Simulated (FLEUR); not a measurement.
# EuS: which magnetic order is lowest, part 3 of 3

Aim: find out whether EuS carries moments, and which collinear order costs least.

FLEUR MaX-R8.1; PW91 with U = 4.8 eV on Eu f; all-electron FLAPW, Dirac cores, scalar-relativistic bands.

So far, largest spin moment in the muffin-tin sphere (μB): step 2 (order 1, typed as ferro +) 6.93; step 3 (run 2 (antiferro q=(0,1/2,1/2) +-)) 6.92; step 4 (run 3 (antiferro q=(0,0,1/2) +-)) 6.93.

The database entry behind the starting cell differs from later determinations by our own check (0.1 to 0.3 % short, probably kX units), so it need not match the best structure at ambient conditions.

## (5) Order 4, typed as no spin polarisation

A spinless run shows what the cell costs with no moments; under a U that can hold a penalty on part-filled orbitals beside the lost exchange.

The k list default-1 (kpts.xml, not shown) is a Γ-centred 6×6×6 mesh.

The input, inp.xml:

```
<?xml version="1.0" encoding="UTF-8" standalone="no"?>
<fleurInput fleurInputVersion="0.39">
   <comment>
      EuS
   </comment>
   <calculationSetup>
      <cutoffs Kmax="3.6" Gmax="10.8" GmaxXC="10.8" numbands="0"/>
      <scfLoop itmax="130" minDistance="0.0001" maxIterBroyd="15" imix="Anderson" alpha="0.05" precondParam="0.0" spinf="2.0" sdNocoIR="T"/>
      <coreElectrons ctail="T" frcor="F" kcrel="0" coretail_lmax="0"/>
      <xcFunctional name="pw91" relativisticCorrections="F"/>
      <magnetism jspins="1"/>
      <soc l_soc="F" theta="0.0" phi="0.0" spav="F"/>
      <expertModes spex="0" secvar="F"/>
      <geometryOptimization l_f="F" forcealpha="1.0" forcemix="BFGS" epsdisp="0.00001" epsforce="0.00001"/>
      <ldaU l_linMix="F" mixParam="0.05" spinf="1.0"/>
   </calculationSetup>
   <cell>
      <bzIntegration valenceElectrons="23.0" mode="hist" fermiSmearingEnergy="0.00110248">
         <kPointListSelection listName="default-1"/>
         <xi:include xmlns:xi="http://www.w3.org/2001/XInclude" href="kpts.xml"> </xi:include>
      </bzIntegration>
      <xi:include xmlns:xi="http://www.w3.org/2001/XInclude" href="sym.xml"> </xi:include>
      <bulkLattice scale="1.0">
         <bravaisMatrix>
            <row-1>    0.0000000000000000     5.6285492621210995     5.6285492621210995</row-1>
            <row-2>    5.6285492621210995     0.0000000000000000     5.6285492621210995</row-2>
            <row-3>    5.6285492621210995     5.6285492621210995     0.0000000000000000</row-3>
         </bravaisMatrix>
      </bulkLattice>
   </cell>
   <atomSpecies>
      <species name="Europium (Eu)" element="Eu" atomicNumber="63">
         <mtSphere radius="2.8" gridPoints="925" logIncrement="0.014"/>
         <atomicCutoffs lmax="10" lnonsphr="8"/>
         <electronConfig flipSpins="F">
            <coreConfig>(1s1/2) (2s1/2) (2p1/2) (2p3/2) (3s1/2) (3p1/2) (3p3/2) (4s1/2) (3d3/2) (3d5/2) (4p1/2) (4p3/2) (4d3/2) (4d5/2)</coreConfig>
            <valenceConfig>(5s1/2) (5p1/2) (5p3/2) (6s1/2) (4f5/2) (4f7/2)</valenceConfig>
            <stateOccupation state="(4f5/2)" spinUp="1.500000" spinDown="1.500000"/>
            <stateOccupation state="(4f7/2)" spinUp="2.000000" spinDown="2.000000"/>
         </electronConfig>
         <energyParameters s="6" p="6" d="5" f="4"/>
         <ldaU l="3" U="4.8" J="0.0" l_amf="F"/>
         <lo type="SCLO" l="0" n="5" eDeriv="0"/>
         <lo type="SCLO" l="1" n="5" eDeriv="0"/>
      </species>
      <species name="Sulfur (S)" element="S" atomicNumber="16">
         <mtSphere radius="2.17" gridPoints="717" logIncrement="0.016"/>
         <atomicCutoffs lmax="8" lnonsphr="6"/>
         <electronConfig flipSpins="F">
            <coreConfig>(1s1/2) (2s1/2) (2p1/2) (2p3/2)</coreConfig>
            <valenceConfig>(3s1/2) (3p1/2) (3p3/2)</valenceConfig>
            <stateOccupation state="(3p1/2)" spinUp="0.666667" spinDown="0.666667"/>
            <stateOccupation state="(3p3/2)" spinUp="1.333333" spinDown="1.333333"/>
         </electronConfig>
         <energyParameters s="3" p="3" d="3" f="4"/>
      </species>
   </atomSpecies>
   <atomGroups>
      <atomGroup species="Europium (Eu)">
         <relPos label="                   1">.0000000000 .0000000000 .0000000000</relPos>
         <force calculate="T" relaxXYZ="TTT"/>
      </atomGroup>
      <atomGroup species="Sulfur (S)">
         <relPos label="                   2">1.000/2.000 1.000/2.000 1.000/2.000</relPos>
         <force calculate="T" relaxXYZ="TTT"/>
      </atomGroup>
   </atomGroups>
   <output dos="F" band="F" slice="F">
      <bandDOS minEnergy="-.5*Htr" maxEnergy="0.5*Htr" sigma="0.015" storeEVData="T"/>
      <plotting iplot="0" polar="F">
         <plot TwoD="T" vec1="  1.0  0.0  0.0" vec2="  0.0  1.0  0.0" vec3="  0.0  0.0  1.0" zero="  0.0  0.0  0.0" file="plot"/>
      </plotting>
      <moessbauerParams electricFieldGradient="F" isomerShift="F" coreHyperfine="F" valenceHyperfine="F"/>
   </output>
</fleurInput>
```

The input, crystal.txt:

```
EuS
&input film=F cartesian=F /
0.00000000000  2.97850000000  2.97850000000
2.97850000000  0.00000000000  2.97850000000
2.97850000000  2.97850000000  0.00000000000
1.8897261246
1.0 1.0 1.0

2
63 0.00000000000  0.00000000000  0.00000000000
16 0.50000000000  0.50000000000  0.50000000000

&kpt div1=6 div2=6 div3=6 gamma=T /
```

Command:

```bash
$ OMP_NUM_THREADS=1 inpgen -f crystal.txt > inpgen.log  # inp.xml is then edited as shown
$ OMP_NUM_THREADS=1 mpirun -n 4 fleur_MPI > fleur.log
```

The log of the run:

```text
[banner, memory and clock lines left out]
Welcome to FLEUR        (www.flapw.de)
      MaX-Release 8.1          (www.max-centre.eu)

 ========== k-point set info ==========
 Selected k-point list: default-1
 k-point list type: mesh
 6 x 6 x 6
 Number of k points: 16

 [... set-up left out ...]
 no density matrix found ... skipping LDA+U
 Reset of history
 Iteration:     1   Distance:      61.90576111 me/bohr^3
 Iteration:     2   Distance:      50.09608760 me/bohr^3
 Iteration:     3   Distance:      59.58424089 me/bohr^3
 Iteration:     4   Distance:      35.33185595 me/bohr^3
[...]
<sumOfEigenvalues value="    -6908.7330510234">
               <coreElectrons value="-6904.8395274129"/>
               <valenceElectrons value="-3.8935236105"/>
            </sumOfEigenvalues>
         [... left out ...]
            <freeEnergy value="-11252.9754805473"/>
            <extrapolationTo0K value="-11252.9752614363"/>
         </totalEnergy>
         [... left out ...]
         <ldaUDensityMatrixConvergence>
            <distance spin="1" distance="0.000005"/>
         </ldaUDensityMatrixConvergence>
         <densityConvergence units="me/bohr^3">
            <chargeDensity spin="1" distance="0.0000827170"/>
         </densityConvergence>
      </iteration>
```

Elapsed: 22 s, on 4 MPI ranks of Arm Neoverse V1, shared host; peak memory 0.21 GiB; 86 s of CPU time.

This step gave:

* free energy: -306209.0622 eV
* program's band gap on this mesh (in a metal only a level spacing): 0.01645 eV
* final state: non-magnetic (no spin polarisation)

It lies 8109 meV a seeded atom over the first start.

## (6) Energies of the orders

Free energies are divided by the number of seeded atoms, so that cells of unlike size compare. Wavevectors q in the names are fractions of the primitive cell's reciprocal vectors.

Orders:

```tsv
start	final state	typed order kept	energy over the lowest (meV a seeded atom)	largest sphere moment (μB)	net moment (μB a primitive cell)	mesh matched	CPU time (s)
ferro +	ferromagnetic, with opposed induced moments	yes	0	6.931	7	yes	44.97
antiferro q=(0,1/2,1/2) +-	antiferromagnetic	yes	7.312	6.924	0	yes	259.1
antiferro q=(0,0,1/2) +-	antiferromagnetic	yes	4.253	6.934	0	yes	229.9
no spin polarisation	non-magnetic	-	8109	0	0	yes	86.05
```

## (7) Spin–orbit coupling, moments along [001]

Spin–orbit coupling ties the spins to the lattice and lets orbital moments form.

A new self-consistent run of the start ferro +, with the moments along z. Here n_mmp_mat seeds f states of whole m by Hund's three rules.

The input, inp.xml:

```
<?xml version="1.0" encoding="UTF-8" standalone="no"?>
<fleurInput fleurInputVersion="0.39">
   <comment>
      EuS
   </comment>
   <calculationSetup>
      <cutoffs Kmax="3.6" Gmax="10.8" GmaxXC="10.8" numbands="63"/>
      <scfLoop itmax="130" minDistance="0.0001" maxIterBroyd="15" imix="Anderson" alpha="0.05" precondParam="0.0" spinf="2.0" sdNocoIR="T"/>
      <coreElectrons ctail="T" frcor="F" kcrel="0" coretail_lmax="0"/>
      <xcFunctional name="pw91" relativisticCorrections="F"/>
      <magnetism jspins="2"/>
      <soc l_soc="T" theta="0.0" phi="0.0" spav="F"/>
      <expertModes spex="0" secvar="F"/>
      <geometryOptimization l_f="F" forcealpha="1.0" forcemix="BFGS" epsdisp="0.00001" epsforce="0.00001"/>
      <ldaU l_linMix="F" mixParam="0.05" spinf="1.0"/>
   </calculationSetup>
   <cell>
      <bzIntegration valenceElectrons="23.0" mode="hist" fermiSmearingEnergy="0.00110248">
         <kPointListSelection listName="default-1"/>
         <xi:include xmlns:xi="http://www.w3.org/2001/XInclude" href="kpts.xml"> </xi:include>
      </bzIntegration>
      <xi:include xmlns:xi="http://www.w3.org/2001/XInclude" href="sym.xml"> </xi:include>
      <bulkLattice scale="1.0">
         <bravaisMatrix>
            <row-1>    0.0000000000000000     5.6285492621210995     5.6285492621210995</row-1>
            <row-2>    5.6285492621210995     0.0000000000000000     5.6285492621210995</row-2>
            <row-3>    5.6285492621210995     5.6285492621210995     0.0000000000000000</row-3>
         </bravaisMatrix>
      </bulkLattice>
   </cell>
   <atomSpecies>
      <species name="Europium (7.000" element="Eu" atomicNumber="63">
         <mtSphere radius="2.8" gridPoints="925" logIncrement="0.014"/>
         <atomicCutoffs lmax="10" lnonsphr="8"/>
         <electronConfig flipSpins="F">
            <coreConfig>(1s1/2) (2s1/2) (2p1/2) (2p3/2) (3s1/2) (3p1/2) (3p3/2) (4s1/2) (3d3/2) (3d5/2) (4p1/2) (4p3/2) (4d3/2) (4d5/2)</coreConfig>
            <valenceConfig>(5s1/2) (5p1/2) (5p3/2) (6s1/2) (4f5/2) (4f7/2)</valenceConfig>
            <stateOccupation state="(4f5/2)" spinUp="3.0" spinDown="0.0"/>
            <stateOccupation state="(4f7/2)" spinUp="4.0" spinDown="0.0"/>
         </electronConfig>
         <energyParameters s="6" p="6" d="5" f="4"/>
         <ldaU l="3" U="4.8" J="0.0" l_amf="F"/>
         <lo type="SCLO" l="0" n="5" eDeriv="0"/>
         <lo type="SCLO" l="1" n="5" eDeriv="0"/>
      </species>
      <species name="Sulfur (S)" element="S" atomicNumber="16">
         <mtSphere radius="2.17" gridPoints="717" logIncrement="0.016"/>
         <atomicCutoffs lmax="8" lnonsphr="6"/>
         <electronConfig flipSpins="F">
            <coreConfig>(1s1/2) (2s1/2) (2p1/2) (2p3/2)</coreConfig>
            <valenceConfig>(3s1/2) (3p1/2) (3p3/2)</valenceConfig>
            <stateOccupation state="(3p1/2)" spinUp="0.666667" spinDown="0.666667"/>
            <stateOccupation state="(3p3/2)" spinUp="1.333333" spinDown="1.333333"/>
         </electronConfig>
         <energyParameters s="3" p="3" d="3" f="4"/>
      </species>
   </atomSpecies>
   <atomGroups>
      <atomGroup species="Europium (7.000">
         <relPos label="                   1">.0000000000 .0000000000 .0000000000</relPos>
         <force calculate="T" relaxXYZ="TTT"/>
      </atomGroup>
      <atomGroup species="Sulfur (S)">
         <relPos label="                   2">1.000/2.000 1.000/2.000 1.000/2.000</relPos>
         <force calculate="T" relaxXYZ="TTT"/>
      </atomGroup>
   </atomGroups>
   <output dos="F" band="F" slice="F">
      <bandDOS minEnergy="-.5*Htr" maxEnergy="0.5*Htr" sigma="0.015" storeEVData="T"/>
      <plotting iplot="0" polar="F">
         <plot TwoD="T" vec1="  1.0  0.0  0.0" vec2="  0.0  1.0  0.0" vec3="  0.0  0.0  1.0" zero="  0.0  0.0  0.0" file="plot"/>
      </plotting>
      <moessbauerParams electricFieldGradient="F" isomerShift="F" coreHyperfine="F" valenceHyperfine="F"/>
   </output>
</fleurInput>
```

The input, crystal.txt:

```
EuS
&input film=F cartesian=F /
0.00000000000  2.97850000000  2.97850000000
2.97850000000  0.00000000000  2.97850000000
2.97850000000  2.97850000000  0.00000000000
1.8897261246
1.0 1.0 1.0

2
63 0.00000000000  0.00000000000  0.00000000000 : 7.000
16 0.50000000000  0.50000000000  0.50000000000

&soc 0.0000000 0.0000000 /
&kpt div1=6 div2=6 div3=6 gamma=T /
```

The log of the run:

```text
[banner, memory and clock lines left out]
Welcome to FLEUR        (www.flapw.de)
      MaX-Release 8.1          (www.max-centre.eu)

 ========== k-point set info ==========
 Selected k-point list: default-1
 k-point list type: mesh
 6 x 6 x 6
 Number of k points: 36

 [... set-up left out ...]
 Iteration:     1   Distance:       6.89306344 me/bohr^3
 Iteration:     2   Distance:       5.96365340 me/bohr^3
 Iteration:     3   Distance:       3.25560267 me/bohr^3
 Iteration:     4   Distance:       2.71233826 me/bohr^3
 Iteration:     5   Distance:       1.60013741 me/bohr^3
 Iteration:     6   Distance:       1.25062101 me/bohr^3
 Iteration:     7   Distance:       0.27562511 me/bohr^3
 Iteration:     8   Distance:       0.23669940 me/bohr^3
 Iteration:     9   Distance:       0.03945778 me/bohr^3
 Iteration:    10   Distance:       0.03789318 me/bohr^3
 Iteration:    11   Distance:       0.00737234 me/bohr^3
 Iteration:    12   Distance:       0.00719107 me/bohr^3
 Iteration:    13   Distance:       0.00167069 me/bohr^3
 Iteration:    14   Distance:       0.00022882 me/bohr^3
 Iteration:    15   Distance:       0.00019104 me/bohr^3
 Iteration:    16   Distance:       0.00016838 me/bohr^3
 Iteration:    17   Distance:       0.00008146 me/bohr^3

 ********************************************************************
 Run finished successfully
 Stop message:
   all done
 ********************************************************************

--- out.xml (last complete iteration) ---
<iteration numberForCurrentRun="   17" overallNumber="   17">
         [... left out ...]
         <bandgap value="0.2454660064" units="eV"/>
         <sumValenceSingleParticleEnergies value="-2.8367051284" units="Htr"/>
         <FermiEnergy value="0.2475318072" units="Htr"/>
         [... left out ...]
         <magneticMomentsInMTSpheres units="muBohr">
            <globalMagMoment atomType="1" vec="0.00000   0.00000   6.92269"/>
            <globalMagMoment atomType="2" vec="0.00000   0.00000  -0.06080"/>
         </magneticMomentsInMTSpheres>
         <orbitalMomentsInMTSpheres units="muBohr">
            <globalMagMoment atomType="1" vec="0.00000   0.00000  -0.01587"/>
            <globalMagMoment atomType="2" vec="0.00000   0.00000  -0.00037"/>
         </orbitalMomentsInMTSpheres>
         [... left out ...]
         <totalEnergy value="   -11253.2841905273" units="Htr">
            <sumOfEigenvalues value="    -6898.1688842034">
               <coreElectrons value="-6895.3321790750"/>
               <valenceElectrons value="-2.8367051284"/>
            </sumOfEigenvalues>
         [... left out ...]
            <freeEnergy value="-11253.2841920619"/>
            <extrapolationTo0K value="-11253.2841912946"/>
         </totalEnergy>
         [... left out ...]
         <ldaUDensityMatrixConvergence>
            <distance spin="1" distance="0.000002"/>
            <distance spin="2" distance="0.000000"/>
         </ldaUDensityMatrixConvergence>
         <densityConvergence units="me/bohr^3">
            <chargeDensity spin="1" distance="0.0000474732"/>
            <chargeDensity spin="2" distance="0.0000382886"/>
            <overallChargeDensity distance="0.0000814551"/>
            <spinDensity distance="0.0000283639"/>
         </densityConvergence>
      </iteration>
```

It took 37 s on 4 MPI ranks; peak memory 0.3 GiB; 2.4 min of CPU time.

This step gave:

```
free energy                                                       : -306217.4627 eV
program's band gap on this mesh (in a metal only a level spacing) : 0.2455 eV
magnetization                                                     : 6.991 μB
final state                                                       : ferromagnetic, with opposed induced moments
largest moment                                                    : 6.923 μB
orbital moment along the spin                                     : -0.01587 μB
```

Orbital moment in the sphere, along the spin axis by atom:

```tsv
atom	orbital moment in the sphere, along the spin axis (μB)
Eu1	-0.0159
S2	-0.0004
```

## (8) Results

| Quantity | Value |
| --- | --- |
| lowest state found | ferromagnetic (typed ferro +) |
| largest site spin moment | 6.93 μB |
| next finished state | antiferromagnetic, 4.25 meV a seeded atom higher |
| spinless run over the lowest (under a U no clean measure of the moments) | 8109 meV a seeded atom |
| orbital moment on the atom of largest spin, along its spin (spin–orbit run) | -0.0159 μB |
| spin plus orbital moment | Eu 6.91 μB |

In words: The lowest state found is ferromagnetic, reached from the start ferro +, with moments up to 6.93 μB. The next finished state costs 4.3 meV a seeded atom. Under a U a spinless run can be left with part-filled orbitals, which the U penalises, or fall into a low-spin state, so its energy is no clean measure of what the moments gain. The shell is near half filling, where Hund's rules give no orbital moment. This is the lowest of 4 finished starts, no proof of the ground state. The f shell is half filled, so the spin-only picture is fair.

[Logs and program files are shortened in this print: banners, set-up blocks, solver, clock and traceback lines can be left out without a mark of their own.]

[Logs are printed without paths, hosts, clocks, repeated set-up lines and the standing remarks that a program may print on its own settings, such as how far it seeks lower states.]

[Hosts, paths, dates, database ids (printed as entryN), source tags and the programs' standing remarks are cut or masked in the printed files.]

[Where a cell is said to come from a database of computed structures, the database is the Materials Project.]
